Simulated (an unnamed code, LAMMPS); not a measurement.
# Liquid aqueous FeCl2 at 298 K (168 atoms): atom by atom

55 H2O, 1 Fe2+, 2 Cl- placed at random, at 1.1 g/cm³; overlaps pushed apart, then 10 ps at 398 K with divalent ions of Li, Roberts, Chakravorty and Merz (J. Chem. Theory Comput. 9, 2733 (2013)); Joung-Cheatham ions (J. Phys. Chem. B 112, 9020 (2008)); SPC/E water (Berendsen, Grigera and Straatsma, J. Phys. Chem. 91, 6269 (1987)). Snapshot after 20 ps at 298 K and fixed volume.

Calculated values (unnamed code, Kohn-Sham DFT, PBE, PAW (set soft_2), plane waves; cutoff 420 eV, Γ point, fermi-dirac smearing of 0.05 eV, spin polarised, started with a moment on one atom, ending at 4.1 μB in the cell; density 1.10 g/cm³) for the geometry as built.

Cell vectors (Å):

```
11.886 0.000 0.000
0.000 11.886 0.000
0.000 0.000 11.886
```

Positions (Å):

```
1 O 3.551 2.356 5.553
2 H 2.759 1.821 5.849
3 H 3.914 1.971 4.704
4 O 3.313 7.463 3.396
5 H 3.579 8.204 4.012
6 H 4.063 7.269 2.764
7 O 7.637 1.206 0.307
8 H 7.813 1.137 1.289
9 H 8.473 0.992 11.689
10 O 9.781 8.762 10.973
11 H 10.411 9.409 10.545
12 H 9.206 9.244 11.635
13 O 1.960 3.474 1.642
14 H 1.427 3.809 0.865
15 H 1.972 2.474 1.631
16 O 8.851 10.009 4.933
17 H 8.646 10.605 5.709
18 H 8.022 9.521 4.660
19 O 2.975 9.865 4.786
20 H 2.564 9.722 3.886
21 H 2.673 10.744 5.155
22 O 1.435 2.865 9.763
23 H 2.216 2.461 10.238
24 H 1.167 3.713 10.221
25 O 2.709 0.800 2.004
26 H 2.080 0.177 2.468
27 H 3.594 0.788 2.469
28 O 5.042 0.871 3.611
29 H 5.799 1.524 3.624
30 H 5.187 0.177 4.316
31 O 6.015 10.801 1.732
32 H 5.765 11.671 2.158
33 H 6.986 10.815 1.492
34 O 3.394 7.743 11.516
35 H 4.135 8.081 0.209
36 H 2.516 7.912 0.077
37 O 4.363 2.208 8.252
38 H 5.176 2.190 8.835
39 H 3.975 1.289 8.192
40 O 6.058 3.471 0.754
41 H 6.659 4.144 1.184
42 H 6.504 2.576 0.758
43 O 7.748 9.326 9.545
44 H 8.487 9.084 10.173
45 H 7.102 9.933 10.009
46 O 9.857 1.133 2.207
47 H 10.142 0.517 2.941
48 H 10.115 2.071 2.441
49 O 4.892 4.970 8.310
50 H 5.366 5.796 8.006
51 H 4.647 5.062 9.275
52 O 10.783 7.706 1.885
53 H 9.978 7.199 1.578
54 H 11.370 7.103 2.426
55 O 9.894 5.936 8.383
56 H 9.721 5.006 8.060
57 H 10.088 5.918 9.364
58 O 5.504 7.768 1.648
59 H 6.301 7.164 1.661
60 H 5.792 8.704 1.849
61 O 5.578 10.542 5.153
62 H 6.090 10.166 5.925
63 H 4.771 9.977 4.981
64 O 0.678 9.851 7.672
65 H 0.249 8.995 7.383
66 H 0.949 10.378 6.867
67 O 4.141 5.007 5.398
68 H 3.593 5.843 5.411
69 H 4.174 4.644 4.467
70 O 5.992 10.685 10.917
71 H 5.750 10.798 11.880
72 H 5.572 11.416 10.380
73 O 0.759 8.411 0.347
74 H 11.827 8.247 0.898
75 H 0.494 8.803 11.352
76 O 11.000 11.004 3.761
77 H 11.521 11.595 4.378
78 H 10.332 10.478 4.287
79 O 3.117 11.833 8.215
80 H 2.411 11.747 7.511
81 H 2.911 11.211 8.971
82 O 4.301 7.926 8.746
83 H 4.732 8.724 8.324
84 H 4.405 7.978 9.740
85 O 11.582 1.253 8.528
86 H 0.307 1.929 8.941
87 H 0.127 0.869 7.711
88 O 0.970 5.166 11.231
89 H 1.494 5.961 11.537
90 H 0.020 5.435 11.068
91 O 8.533 1.454 5.376
92 H 8.590 0.598 5.890
93 H 9.281 2.058 5.650
94 O 10.160 6.088 11.110
95 H 9.611 5.764 11.881
96 H 10.166 7.088 11.103
97 O 0.431 5.381 5.759
98 H 0.691 5.369 4.794
99 H 0.172 6.310 6.023
100 O 10.510 3.693 2.854
101 H 9.744 4.096 2.352
102 H 10.766 4.295 3.610
103 O 10.883 2.927 5.912
104 H 11.494 2.169 5.684
105 H 11.422 3.756 6.061
106 O 11.056 7.912 6.794
107 H 10.593 7.481 7.569
108 H 10.380 8.356 6.206
109 O 7.410 6.456 7.293
110 H 7.730 6.185 6.385
111 H 8.130 6.283 7.965
112 O 8.961 11.399 7.385
113 H 9.119 10.510 7.814
114 H 9.787 0.070 7.458
115 O 2.317 4.197 7.380
116 H 1.729 3.922 8.141
117 H 1.764 4.647 6.678
118 O 1.328 10.123 2.473
119 H 0.441 10.286 2.904
120 H 1.205 9.542 1.668
121 O 0.960 5.750 3.010
122 H 1.659 6.459 3.101
123 H 1.310 5.009 2.437
124 O 11.643 10.395 10.107
125 H 11.831 10.054 9.186
126 H 0.061 11.344 10.180
127 O 2.894 7.152 6.482
128 H 3.307 7.409 7.355
129 H 2.307 7.894 6.159
130 O 3.418 1.394 11.136
131 H 4.412 1.448 11.229
132 H 3.008 1.225 0.146
133 O 4.120 4.460 2.683
134 H 4.838 4.076 2.102
135 H 3.228 4.131 2.371
136 O 6.904 2.656 3.573
137 H 7.372 3.299 2.967
138 H 7.580 2.090 4.045
139 O 4.150 5.121 10.955
140 H 3.841 6.053 11.140
141 H 4.901 4.889 11.573
142 O 9.253 10.412 1.123
143 H 9.509 11.370 1.251
144 H 9.847 9.831 1.678
145 O 6.185 3.452 6.337
146 H 6.591 3.073 5.504
147 H 6.890 3.927 6.864
148 O 11.840 0.757 0.332
149 H 11.205 0.683 1.101
150 H 0.737 0.156 0.487
151 O 9.687 1.417 10.460
152 H 10.104 1.520 11.363
153 H 10.380 1.110 9.807
154 O 8.340 5.017 5.162
155 H 8.151 5.359 4.242
156 H 9.245 4.592 5.180
157 O 6.917 0.941 9.243
158 H 7.571 0.572 8.582
159 H 7.377 1.091 10.118
160 O 9.150 3.289 7.991
161 H 9.851 3.134 7.295
162 H 9.283 2.647 8.747
163 O 6.645 9.052 7.149
164 H 6.789 8.071 7.020
165 H 7.103 9.349 7.987
166 Fe 4.265 3.744 6.926
167 Cl 1.065 0.617 5.699
168 Cl 8.018 5.569 1.989
```

Predict the forces and charges.

Columns: atom, q, fx, fy, fz (forces in eV/Å, q the Löwdin charge in e).

```
1 -0.70 -0.474 -0.848 -0.507
2 0.36 0.680 0.350 -0.702
3 0.39 -0.263 0.022 0.676
4 -0.71 0.179 0.374 0.137
5 0.38 -0.037 -1.209 -0.824
6 0.39 -0.349 0.459 0.695
7 -0.69 0.075 -0.235 1.057
8 0.38 0.432 -0.053 -1.282
9 0.38 -0.688 0.238 0.480
10 -0.66 -0.311 -0.574 0.241
11 0.38 -0.184 0.485 0.694
12 0.39 1.252 0.223 -0.107
13 -0.66 -1.136 -0.100 -0.836
14 0.39 0.636 -0.467 0.393
15 0.39 0.002 0.640 0.235
16 -0.68 -0.630 -0.436 0.209
17 0.38 -0.102 -0.894 -0.553
18 0.42 0.849 0.876 0.566
19 -0.69 -0.360 0.302 0.054
20 0.39 -0.311 0.750 0.456
21 0.38 0.143 -0.913 -0.771
22 -0.68 -0.280 0.456 0.016
23 0.40 -0.285 0.363 -0.251
24 0.39 0.679 -0.604 0.083
25 -0.69 -0.277 -0.125 0.246
26 0.39 0.960 0.217 -0.537
27 0.39 -0.698 -0.064 0.093
28 -0.68 -0.291 -0.228 -0.058
29 0.38 -0.401 -0.027 -0.205
30 0.39 0.318 -0.071 -0.160
31 -0.67 0.708 0.061 -0.338
32 0.39 0.306 -0.749 0.086
33 0.39 -0.891 0.277 0.502
34 -0.69 0.215 0.259 0.469
35 0.40 -0.826 -0.543 -0.125
36 0.39 0.697 0.211 -0.216
37 -0.70 0.983 -0.070 1.157
38 0.40 -0.754 -0.376 -0.826
39 0.39 0.159 0.187 0.238
40 -0.70 -0.019 0.060 0.394
41 0.35 0.030 -0.687 -0.538
42 0.38 -0.004 1.136 -0.299
43 -0.75 -0.215 0.425 -0.339
44 0.37 -0.494 -0.005 -0.861
45 0.38 0.412 -0.399 0.236
46 -0.70 0.045 -0.294 0.023
47 0.38 -0.065 0.428 -0.137
48 0.39 0.142 -0.450 0.369
49 -0.69 1.121 1.514 0.351
50 0.41 -0.302 -0.761 0.624
51 0.39 -0.121 0.087 0.086
52 -0.66 -0.666 -0.420 0.598
53 0.39 0.952 0.183 0.670
54 0.40 -0.646 -0.031 -0.499
55 -0.70 0.223 0.307 0.145
56 0.38 0.083 0.228 0.882
57 0.38 -0.511 -0.506 -0.560
58 -0.68 0.615 0.431 0.027
59 0.39 -0.553 0.684 0.071
60 0.40 -0.071 -0.920 -0.113
61 -0.73 -0.006 -0.121 -0.290
62 0.38 -0.676 -0.252 -0.164
63 0.38 0.643 0.557 0.475
64 -0.71 0.481 0.304 -0.508
65 0.38 0.063 0.455 -0.487
66 0.37 -0.615 -0.687 0.790
67 -0.70 -0.479 1.043 -0.963
68 0.39 0.487 -0.329 0.115
69 0.39 -0.072 0.428 -0.012
70 -0.69 -1.192 0.755 -0.351
71 0.38 0.120 0.072 -0.517
72 0.39 0.702 -0.813 0.774
73 -0.69 0.694 0.545 -1.190
74 0.37 -0.228 -0.367 -0.428
75 0.39 0.154 -0.061 1.138
76 -0.68 0.206 0.414 0.200
77 0.36 -0.276 -0.621 -0.089
78 0.39 -0.011 0.392 -0.200
79 -0.65 -0.769 -1.048 0.091
80 0.37 0.679 -0.028 0.995
81 0.42 0.044 0.814 -1.163
82 -0.69 0.430 0.788 0.173
83 0.40 -0.051 -0.926 0.733
84 0.40 -0.376 0.234 -1.192
85 -0.72 -0.131 -0.653 -0.515
86 0.39 0.331 -0.155 -0.057
87 0.36 -0.120 0.593 0.839
88 -0.68 -0.038 0.462 0.281
89 0.40 -0.903 -0.911 -0.581
90 0.39 0.571 0.347 0.545
91 -0.68 0.499 -0.363 0.225
92 0.38 -0.081 1.308 -0.458
93 0.38 -0.649 -0.721 -0.166
94 -0.67 0.077 -0.327 0.488
95 0.39 0.322 0.469 -0.889
96 0.38 -0.455 -0.237 0.320
97 -0.67 -0.307 0.085 -0.198
98 0.38 -0.094 0.490 0.273
99 0.40 0.147 -0.772 -0.298
100 -0.67 -0.298 0.495 0.049
101 0.37 0.665 0.362 0.787
102 0.39 -0.484 -0.749 -1.169
103 -0.68 0.187 0.314 -0.174
104 0.37 -0.031 0.693 0.330
105 0.39 0.013 -0.451 -0.344
106 -0.66 -0.582 0.138 -0.367
107 0.40 -0.163 -0.313 -0.787
108 0.41 0.498 -0.577 0.843
109 -0.70 -0.272 -0.033 -0.247
110 0.38 0.180 -0.298 1.010
111 0.39 -0.180 0.229 -0.862
112 -0.65 0.760 -0.007 0.142
113 0.41 -0.111 1.032 -0.093
114 0.40 -0.664 -0.912 0.347
115 -0.70 -1.503 0.067 0.143
116 0.39 0.839 -0.002 -0.493
117 0.38 0.084 -0.059 0.660
118 -0.71 -0.095 0.067 0.022
119 0.37 0.333 -0.238 -0.333
120 0.38 -0.023 0.371 0.402
121 -0.69 0.077 0.447 0.021
122 0.40 0.127 -0.685 -0.168
123 0.39 -0.155 0.521 0.653
124 -0.68 0.250 0.053 0.014
125 0.38 0.525 1.043 0.147
126 0.40 -0.547 -1.102 -0.310
127 -0.70 -0.688 0.836 -0.204
128 0.40 -0.437 0.047 -0.429
129 0.38 1.123 -0.747 0.694
130 -0.68 0.467 -0.188 0.349
131 0.40 -1.513 0.119 0.243
132 0.39 0.956 -0.014 -0.474
133 -0.72 0.570 0.020 0.233
134 0.38 -1.044 0.016 0.334
135 0.38 0.945 -0.111 -0.345
136 -0.66 0.850 0.102 -0.218
137 0.38 -0.479 -0.643 0.830
138 0.38 0.270 0.475 -0.140
139 -0.69 0.628 0.096 0.169
140 0.38 0.451 -0.465 0.233
141 0.39 -0.952 0.246 -0.629
142 -0.68 0.195 -0.040 0.676
143 0.38 -0.050 -1.133 0.080
144 0.40 -0.537 1.005 -0.430
145 -0.67 1.593 -0.103 0.073
146 0.39 -0.276 0.718 0.858
147 0.41 -0.563 -0.680 -0.864
148 -0.72 0.800 -0.630 0.239
149 0.36 0.707 0.043 -0.233
150 0.39 -1.199 0.682 0.146
151 -0.69 -0.004 0.160 0.705
152 0.39 0.403 -0.045 -1.614
153 0.38 -0.055 0.094 0.668
154 -0.67 0.838 -0.025 -0.399
155 0.38 0.503 -0.504 0.474
156 0.38 -1.182 0.665 -0.340
157 -0.70 0.433 0.095 0.269
158 0.39 -0.550 0.403 1.017
159 0.39 -0.284 -0.341 -1.451
160 -0.69 0.256 -0.144 0.133
161 0.36 -0.315 -0.576 0.814
162 0.39 0.092 0.818 -0.808
163 -0.72 -0.249 0.580 -0.398
164 0.38 0.337 0.477 0.752
165 0.38 -0.071 -0.970 -0.236
166 1.31 -0.309 -0.762 -0.316
167 -0.51 -0.141 -0.406 0.067
168 -0.57 0.247 0.085 -0.102
```

In the spin-polarised runs the search for a state of lower energy was switched off. The force components of 0.55 eV/Å r.m.s. hold both thermal displacement and the mismatch between the potential that made the cell and DFT, above all in bond lengths inside molecules. The network of contacts between molecules at the start is that of the classical potential that made the cell, and needn't be the one that DFT or experiment would give. The run was spin polarised, started with a moment on one atom, ending at 4.1 μB in the cell; that starting order needn't be the real material's, and it bears on forces, charges and levels. The functional has no dispersion term, which matters for the binding between molecules or layers. The density was typed from a rule of thumb and may lie off the real one at this temperature. Without a Hubbard term or exact exchange, open shells on Fe are likely too delocalised. Only the Γ point is sampled, in a cell whose shortest periodic width is 12 Å, which is coarse for a cell with partly filled levels. The Löwdin charges lack the electrons that the projection spills, 0.029 e an atom on average.

The r.m.s. force component is 0.550 eV/Å; the longest force, 1.92 eV/Å, acts on O49.

Run time: 1.7 min on 4 threads of Intel Xeon Platinum 8259CL at 2.50GHz (Skylake/Cascade Lake), shared host (unnamed code, SCF and DOS, PBE, spin-polarised, FeH110Cl2O55, 168 atoms, k-mesh 1×1×1, cutoff 420 eV).

[Logs are printed without paths, hosts, clocks, repeated set-up lines and the standing remarks that a program may print on its own settings, such as how far it seeks lower states.]

[Hosts, paths, dates, database ids (printed as entryN), source tags and the programs' standing remarks are cut or masked in the printed files.]
